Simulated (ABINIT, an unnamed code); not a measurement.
# GeS (Pnma): bands and cutoff in G0W0 with ABINIT

Wanted: a converged G0W0 gap of GeS (Pnma), or an estimate of the limit.

Calculated with ABINIT 10.8.3; PBE and many-body steps on it, plane waves.

**1. The structure**

The structure is orthorhombic, space group Pnma (No. 62). The conventional cell has a = 10.481 Å, b = 3.646 Å, c = 4.299 Å, α = 90.00°, β = 90.00°, γ = 90.00°. Ge has 3 S at 2.44 to 2.45 Å nearest. Nearest to S lie 3 Ge at 2.44 to 2.45 Å. Farther neighbours and most contacts between anions are not listed.

The cell and positions come from the Crystallography Open Database and are kept as given unless a step says otherwise.

**2. Empty states on the mesh, 1×4×4 mesh, 211 bands**

This step: ABINIT 10.8.3; DFT, PBE, plane waves, norm-conserving pseudopotentials.

The sums over transitions need many empty states on a uniform mesh; this step solves for them.

The input, run.abi:

```
acell 3*1.0 Angstrom
rprim 
  10.481000000000 0.000000000000 0.000000000000
  0.000000000000 3.646000000000 0.000000000000
  0.000000000000 0.000000000000 4.299000000000
ntypat 2
znucl 32 16
natom 8
typat 1 1 1 1 2 2 2 2
xred 
  0.122100000000 0.250000000000 0.127700000000
  0.377900000000 0.750000000000 0.627700000000
  0.622100000000 0.250000000000 0.372300000000
  0.877900000000 0.750000000000 0.872300000000
  0.849500000000 0.250000000000 0.502300000000
  0.650500000000 0.750000000000 0.002300000000
  0.349500000000 0.250000000000 0.997700000000
  0.150500000000 0.750000000000 0.497700000000
pp_dirpath "pseudos"
pseudos "Ge.upf, S.upf"
ecut 56
ngkpt 1 4 4
nshiftk 1
shiftk 0 0 0
kptopt 1
chksymbreak 0
iscf -2
irdden 1
istwfk *1
nband 211
nbdbuf 18
tolwfr 1e-09
nstep 60
prtvol 0
indata_prefix "in"
outdata_prefix "out"
tmpdata_prefix "tmp"
```

Run with:

```console
> OMP_NUM_THREADS=1 mpirun -n 8 abinit run.abi > log
```

Numbers of over 12 decimals in the logs are rounded to 6 here.

Log:

```text
.Version 10.8.3 of ABINIT. v10.8.2 released Aug 2026.

 Symmetries : space group Pn m a (# 62); Bravais oP (primitive ortho.)
[... echo of the input left out ...]
== DATASET  1 ==================================================================
-   mpi_nproc: 8, omp_nthreads: 1 (-1 if OMP is not activated)
-    --> not optimal distribution: autoparal keyword recommended in input file <--

--- !DatasetInfo
iteration_state: {dtset: 1, }
dimensions: {natom: 8, nkpt: 9, mband: 211, nsppol: 1, nspinor: 1, nspden: 1, mpw: 22228, }
cutoff_energies: {ecut:  56.0, pawecutdg:  -1.0, }
[...]
1.79428    1.79914    1.79979    1.80036    1.80440    1.82076    1.82263    1.82327
   1.84029    1.84566    1.84685    1.87044    1.87096    1.87212    1.87881    1.89247
   1.89590    1.89982    1.90714
 prteigrs : prtvol=0 or 1, do not print more k-points.

== END DATASET(S) ==============================================================
================================================================================

 -outvars: echo values of variables after computation  --------
            nband         211
             nkpt           9
          spgroup          62
 [... the other variables as echoed above ...]

 Calculation completed.
```

Run time: 5 min. Hardware: 8 MPI ranks of AMD EPYC 9R45, shared host; peak memory 1.6 GiB; 40 min of CPU time.

Numbers from this step:

| Quantity | Value |
| --- | --- |
| gap | 1.130 eV |
| k of the valence top | 0, 0, 0 |
| k of the conduction bottom | 0, 0, 0 |
| least direct gap | 1.130 eV |
| k points computed | 9 |
| lowest point of the top converged band, above the valence top | 42.83 eV |

On this mesh the gap is 1.130 eV.

The density comes from a self-consistent run that is not shown.

**3. Screening, 1×4×4 mesh, 73 bands, screening to 62.6 eV**

The RPA dielectric matrix is built and inverted for each q.

This step: RPA screening on PBE, plane waves, norm-conserving pseudopotentials.

run.abi, as its differences from that of step 2:

```diff
@@ -26,10 +26,11 @@
 chksymbreak 0
-iscf -2
-irdden 1
 istwfk *1
-nband 211
-nbdbuf 18
-tolwfr 1e-09
-nstep 60
-prtvol 0
+occopt 1
+irdwfk 1
+optdriver 3
+nband 73
+ecuteps 2.3
+inclvkb 2
+awtr 1
+symchi 1
 indata_prefix "in"
```

Log:

```text
.Version 10.8.3 of ABINIT. v10.8.2 released Aug 2026.

 Symmetries : space group Pn m a (# 62); Bravais oP (primitive ortho.)
[... echo of the input left out ...]
== DATASET  1 ==================================================================
-   mpi_nproc: 8, omp_nthreads: 1 (-1 if OMP is not activated)

--- !DatasetInfo
iteration_state: {dtset: 1, }
dimensions: {natom: 8, nkpt: 9, mband: 73, nsppol: 1, nspinor: 1, nspden: 1, mpw: 22228, }
cutoff_energies: {ecut:  56.0, pawecutdg:  -1.0, }
electrons: {nelect:   1.12000000E+02, charge:   0.00000000E+00, occopt:   1.00000000E+00, tsmear:   1.00000000E-02, }

 SCREENING: Calculation of the susceptibility and dielectric matrices

 Based on a program developped by R.W. Godby, V. Olevano, G. Onida, and L. Reining.
 Incorporated in ABINIT by V. Olevano, G.-M. Rignanese, and M. Torrent.
.Using double precision arithmetic ; gwpc =  8

[... cell and pseudopotentials left out ...]
--------------------------------------------------------------------------------

 ==== K-mesh for the wavefunctions ====
 Number of points in the irreducible wedge :     9
[... list of points left out ...]
 Together with  8 symmetry operations and time-reversal symmetry
 yields    16 points in the full Brillouin Zone.

 ==== Q-mesh for the screening function ====
 Number of points in the irreducible wedge :     9
[... list of points left out ...]
 Together with  8 symmetry operations and time-reversal symmetry
 yields    16 points in the full Brillouin Zone.

 setmesh: FFT mesh size selected  =    90x   30x   36
          total number of points  =        97200

 vcoul_init : cutoff-mode = AUXILIARY_FUNCTION
 q-points for optical limit:   1
     1)      0.000010    0.000020    0.000030

- screening: taking advantage of time-reversal symmetry
- Maximum band index for partially occupied states nbvw = 56
- Remaining bands to be divided among processors   nbcw = 17
- Number of bands treated by each node ~2

 Number of electrons calculated from density =  112.0000; Expected =  112.0000
 average of density, n =  0.101026
 r_s =    1.3320
 omega_plasma =   30.6601 [eV]

 calculating chi0 at frequencies [eV] :
  1    0.000000E+00    0.000000E+00
  2    0.000000E+00    3.066005E+01

--------------------------------------------------------------------------------
  q-point number  1        q = ( 0.000000, 0.000000, 0.000000) [r.l.u.]
--------------------------------------------------------------------------------
[... chi0 elements left out ...]
 For q-point:  0.000010 0.000020 0.000030
  dielectric constant =  11.6463
  dielectric constant without local fields =  13.3779

  Average fulfillment of the sum rule on Im[epsilon] for q-point    1 :     14.54  [%]
[... wings left out ...]
  q-point number  2        q = ( 0.000000, 0.250000, 0.000000) [r.l.u.]
--------------------------------------------------------------------------------
[... chi0 elements left out ...]
  Average fulfillment of the sum rule on Im[epsilon] for q-point    2 :     17.63  [%]

 [... 7 further q-points ...]
```

The job ended after 31 s (8 MPI ranks; peak memory 8.6 GiB; 4 min of CPU time).

This step gave:

* ε∞ with local fields, on this mesh, along the program's q direction: 11.65
* the same without local fields: 13.38
* plasma frequency: 30.66 eV
* plane waves in the screening matrix: 189

Local fields lower ε∞ by 13 %. On a Γ-centred mesh this coarse the value itself is usually too large, while a short band sum pulls it down.

**4. 73 bands, 62.6 eV**

The self-energy is evaluated for the states that the input lists, and the levels follow from it, in one-shot runs by the linearised quasiparticle equation.

This step: G0W0 on PBE, plane waves, norm-conserving pseudopotentials.

run.abi, as its differences from that of step 3:

```diff
@@ -29,8 +29,15 @@
 irdwfk 1
-optdriver 3
+optdriver 4
 nband 73
+gwcalctyp 0
+ecutsigx 56
+symsigma 1
+nkptgw 1
+kptgw 
+  0.0000000000 0.0000000000 0.0000000000
+bdgw 
+  55 58
 ecuteps 2.3
-inclvkb 2
-awtr 1
-symchi 1
+irdscr 1
+ppmodel 1
 indata_prefix "in"
```

Log:

```text
.Version 10.8.3 of ABINIT. v10.8.2 released Aug 2026.

 Symmetries : space group Pn m a (# 62); Bravais oP (primitive ortho.)
[... echo of the input left out ...]
== DATASET  1 ==================================================================
-   mpi_nproc: 8, omp_nthreads: 1 (-1 if OMP is not activated)

--- !DatasetInfo
iteration_state: {dtset: 1, }
dimensions: {natom: 8, nkpt: 9, mband: 73, nsppol: 1, nspinor: 1, nspden: 1, mpw: 22228, }
cutoff_energies: {ecut:  56.0, pawecutdg:  -1.0, }
electrons: {nelect:   1.12000000E+02, charge:   0.00000000E+00, occopt:   1.00000000E+00, tsmear:   1.00000000E-02, }

 SIGMA: Calculation of the GW corrections

 Based on a program developped by R.W. Godby, V. Olevano, G. Onida, and L. Reining.
 Incorporated in ABINIT by V. Olevano, G.-M. Rignanese, and M. Torrent.
.Using double precision arithmetic ; gwpc =  8

[... cell and pseudopotentials left out ...]
--------------------------------------------------------------------------------

 ==== K-mesh for the wavefunctions ====
 Number of points in the irreducible wedge :     9
[... list of points left out ...]
 Together with  8 symmetry operations and time-reversal symmetry
 yields    16 points in the full Brillouin Zone.

 ==== Q-mesh for screening function ====
 Number of points in the irreducible wedge :     9
[... list of points left out ...]
 Together with  8 symmetry operations and time-reversal symmetry
 yields    16 points in the full Brillouin Zone.

 vcoul_init : cutoff-mode = AUXILIARY_FUNCTION
 q-points for optical limit:   1
     1)      0.000010    0.000020    0.000030
 setmesh: FFT mesh size selected  =   144x   50x   60
          total number of points  =       432000

 Number of electrons calculated from density =  112.0000; Expected =  112.0000
 average of density, n =  0.101026
 r_s =    1.3320
 omega_plasma =   30.6601 [eV]

 === KS Band Gaps ===
  >>>> For spin  1
   Minimum direct gap =   1.1304 [eV], located at k-point      :   0.0000  0.0000  0.0000
   Fundamental gap    =   1.1304 [eV], Top of valence bands at :   0.0000  0.0000  0.0000
                                       Bottom of conduction at :   0.0000  0.0000  0.0000
 SIGMA fundamental parameters:
 PLASMON POLE MODEL  1
 number of plane-waves for SigmaX                22179
 number of plane-waves for SigmaC and W            189
 number of plane-waves for wavefunctions         22179
 number of bands                                    73
 number of independent spin polarizations            1
 number of spinorial components                      1
 number of k-points in IBZ                           9
 number of q-points in IBZ                           9
 number of symmetry operations                       8
 number of k-points in BZ                           16
 number of q-points in BZ                           16
 number of frequencies for dSigma/dE                 9
 frequency step for dSigma/dE [eV]                0.25
 number of omega for Sigma on real axis              0
 max omega for Sigma on real axis  [eV]           0.00
 zcut for avoiding poles [eV]                     0.10

 EPSILON^-1 parameters (SCR file):
 dimension of the eps^-1 matrix on file            189
 dimension of the eps^-1 matrix used               189
 number of plane-waves for wavefunctions         22179
 number of bands                                    73
 number of q-points in IBZ                           9
 number of frequencies                               2
 number of real frequencies                          1
 number of imag frequencies                          1

 matrix elements of self-energy operator (all in [eV])

 Perturbative Calculation

--- !SelfEnergy_ee
iteration_state: {dtset: 1, }
kpoint     : [   0.000,    0.000,    0.000, ]
spin       : 1
KS_gap     :    1.130
QP_gap     :    1.845
Delta_QP_KS:    0.714
data: !SigmaeeData |
     Band     E0 <VxcDFT>   SigX SigC(E0)      Z dSigC/dE  Sig(E)    E-E0       E
       55   4.585 -12.822 -15.084   3.103   0.779  -0.284 -12.167   0.655   5.240
       56   5.425 -13.493 -15.301   2.863   0.784  -0.275 -12.665   0.828   6.253
       57   6.555 -11.378  -7.293  -2.169   0.805  -0.242  -9.836   1.542   8.098
       58   8.006 -11.106  -6.967  -2.164   0.811  -0.233  -9.505   1.601   9.608

== END DATASET(S) ==============================================================
================================================================================

 -outvars: echo values of variables after computation  --------
           etotal      0.0000000000E+00
            nband          73
             nkpt           9
          spgroup          62
 [... the other variables as echoed above ...]

 Calculation completed.
```

Elapsed: 5.3 s, on 8 MPI ranks; peak memory 1.2 GiB.

This step gave:

```
G0W0 gap on the points computed              : 1.845 eV
starting gap on the mesh                     : 1.130 eV
k of the valence top                         : 0, 0, 0
k of the conduction bottom                   : 0, 0, 0
Z at the valence top                         : 0.784
Z at the conduction bottom                   : 0.805
least direct G0W0 gap on the computed points : 1.845 eV
```

The gap on the mesh goes from 1.13 eV to 1.85 eV, a correction of +0.71 eV.

**5. Screening, 1×4×4 mesh, 111 bands, screening to 114.3 eV**

This step: RPA screening on PBE, plane waves, norm-conserving pseudopotentials.

run.abi, as its differences from that of step 4:

```diff
@@ -29,15 +29,8 @@
 irdwfk 1
-optdriver 4
-nband 73
-gwcalctyp 0
-ecutsigx 56
-symsigma 1
-nkptgw 1
-kptgw 
-  0.0000000000 0.0000000000 0.0000000000
-bdgw 
-  55 58
-ecuteps 2.3
-irdscr 1
-ppmodel 1
+optdriver 3
+nband 111
+ecuteps 4.2
+inclvkb 2
+awtr 1
+symchi 1
 indata_prefix "in"
```

Log:

```text
.Version 10.8.3 of ABINIT. v10.8.2 released Aug 2026.

 Symmetries : space group Pn m a (# 62); Bravais oP (primitive ortho.)
[... echo of the input left out ...]
== DATASET  1 ==================================================================
-   mpi_nproc: 8, omp_nthreads: 1 (-1 if OMP is not activated)

--- !DatasetInfo
iteration_state: {dtset: 1, }
dimensions: {natom: 8, nkpt: 9, mband: 111, nsppol: 1, nspinor: 1, nspden: 1, mpw: 22228, }
cutoff_energies: {ecut:  56.0, pawecutdg:  -1.0, }
electrons: {nelect:   1.12000000E+02, charge:   0.00000000E+00, occopt:   1.00000000E+00, tsmear:   1.00000000E-02, }

 SCREENING: Calculation of the susceptibility and dielectric matrices

 Based on a program developped by R.W. Godby, V. Olevano, G. Onida, and L. Reining.
 Incorporated in ABINIT by V. Olevano, G.-M. Rignanese, and M. Torrent.
.Using double precision arithmetic ; gwpc =  8

[... cell and pseudopotentials left out ...]
--------------------------------------------------------------------------------

 ==== K-mesh for the wavefunctions ====
 Number of points in the irreducible wedge :     9
[... list of points left out ...]
 Together with  8 symmetry operations and time-reversal symmetry
 yields    16 points in the full Brillouin Zone.

 ==== Q-mesh for the screening function ====
 Number of points in the irreducible wedge :     9
[... list of points left out ...]
 Together with  8 symmetry operations and time-reversal symmetry
 yields    16 points in the full Brillouin Zone.

 setmesh: FFT mesh size selected  =    90x   30x   36
          total number of points  =        97200

 vcoul_init : cutoff-mode = AUXILIARY_FUNCTION
 q-points for optical limit:   1
     1)      0.000010    0.000020    0.000030

- screening: taking advantage of time-reversal symmetry
- Maximum band index for partially occupied states nbvw = 56
- Remaining bands to be divided among processors   nbcw = 55
- Number of bands treated by each node ~6

 Number of electrons calculated from density =  112.0000; Expected =  112.0000
 average of density, n =  0.101026
 r_s =    1.3320
 omega_plasma =   30.6601 [eV]

 calculating chi0 at frequencies [eV] :
  1    0.000000E+00    0.000000E+00
  2    0.000000E+00    3.066005E+01

--------------------------------------------------------------------------------
  q-point number  1        q = ( 0.000000, 0.000000, 0.000000) [r.l.u.]
--------------------------------------------------------------------------------
[... chi0 elements left out ...]
 For q-point:  0.000010 0.000020 0.000030
  dielectric constant =  11.7602
  dielectric constant without local fields =  13.6592

  Average fulfillment of the sum rule on Im[epsilon] for q-point    1 :     24.95  [%]
[... wings left out ...]
  q-point number  2        q = ( 0.000000, 0.250000, 0.000000) [r.l.u.]
--------------------------------------------------------------------------------
[... chi0 elements left out ...]
  Average fulfillment of the sum rule on Im[epsilon] for q-point    2 :     27.11  [%]

 [... 7 further q-points ...]
```

The job ended after 69 s (8 MPI ranks; peak memory 10 GiB; 9.2 min of CPU time).

Numbers from this step:

- ε∞ with local fields, on this mesh, along the program's q direction: 11.76
- the same without local fields: 13.66
- plasma frequency: 30.66 eV
- plane waves in the screening matrix: 455

[end of part 1 of 2]

[Paths, hosts, dates, memory and timing lines, banners, echoed tables and standing remarks are left out of the program output.]

[Logs are printed without paths, hosts, clocks, repeated set-up lines and the standing remarks that a program may print on its own settings, such as how far it seeks lower states.]

[Runs of the session that timed out or met a known fault of the program may be left out.]

[Hosts, paths, dates, database ids (printed as entryN), source tags and the programs' standing remarks are cut or masked in the printed files.]

[G0W0 gaps are taken among the corrected bands and points alone; a level outside them can change the order at an edge.]

[Where the unnamed code stands beside ABINIT at settings called matched, ABINIT's density can come from a denser mesh and the files from another edition; pairs whose starting gaps differed by over 0.03 eV were left out, so agreement reads better than it is.]
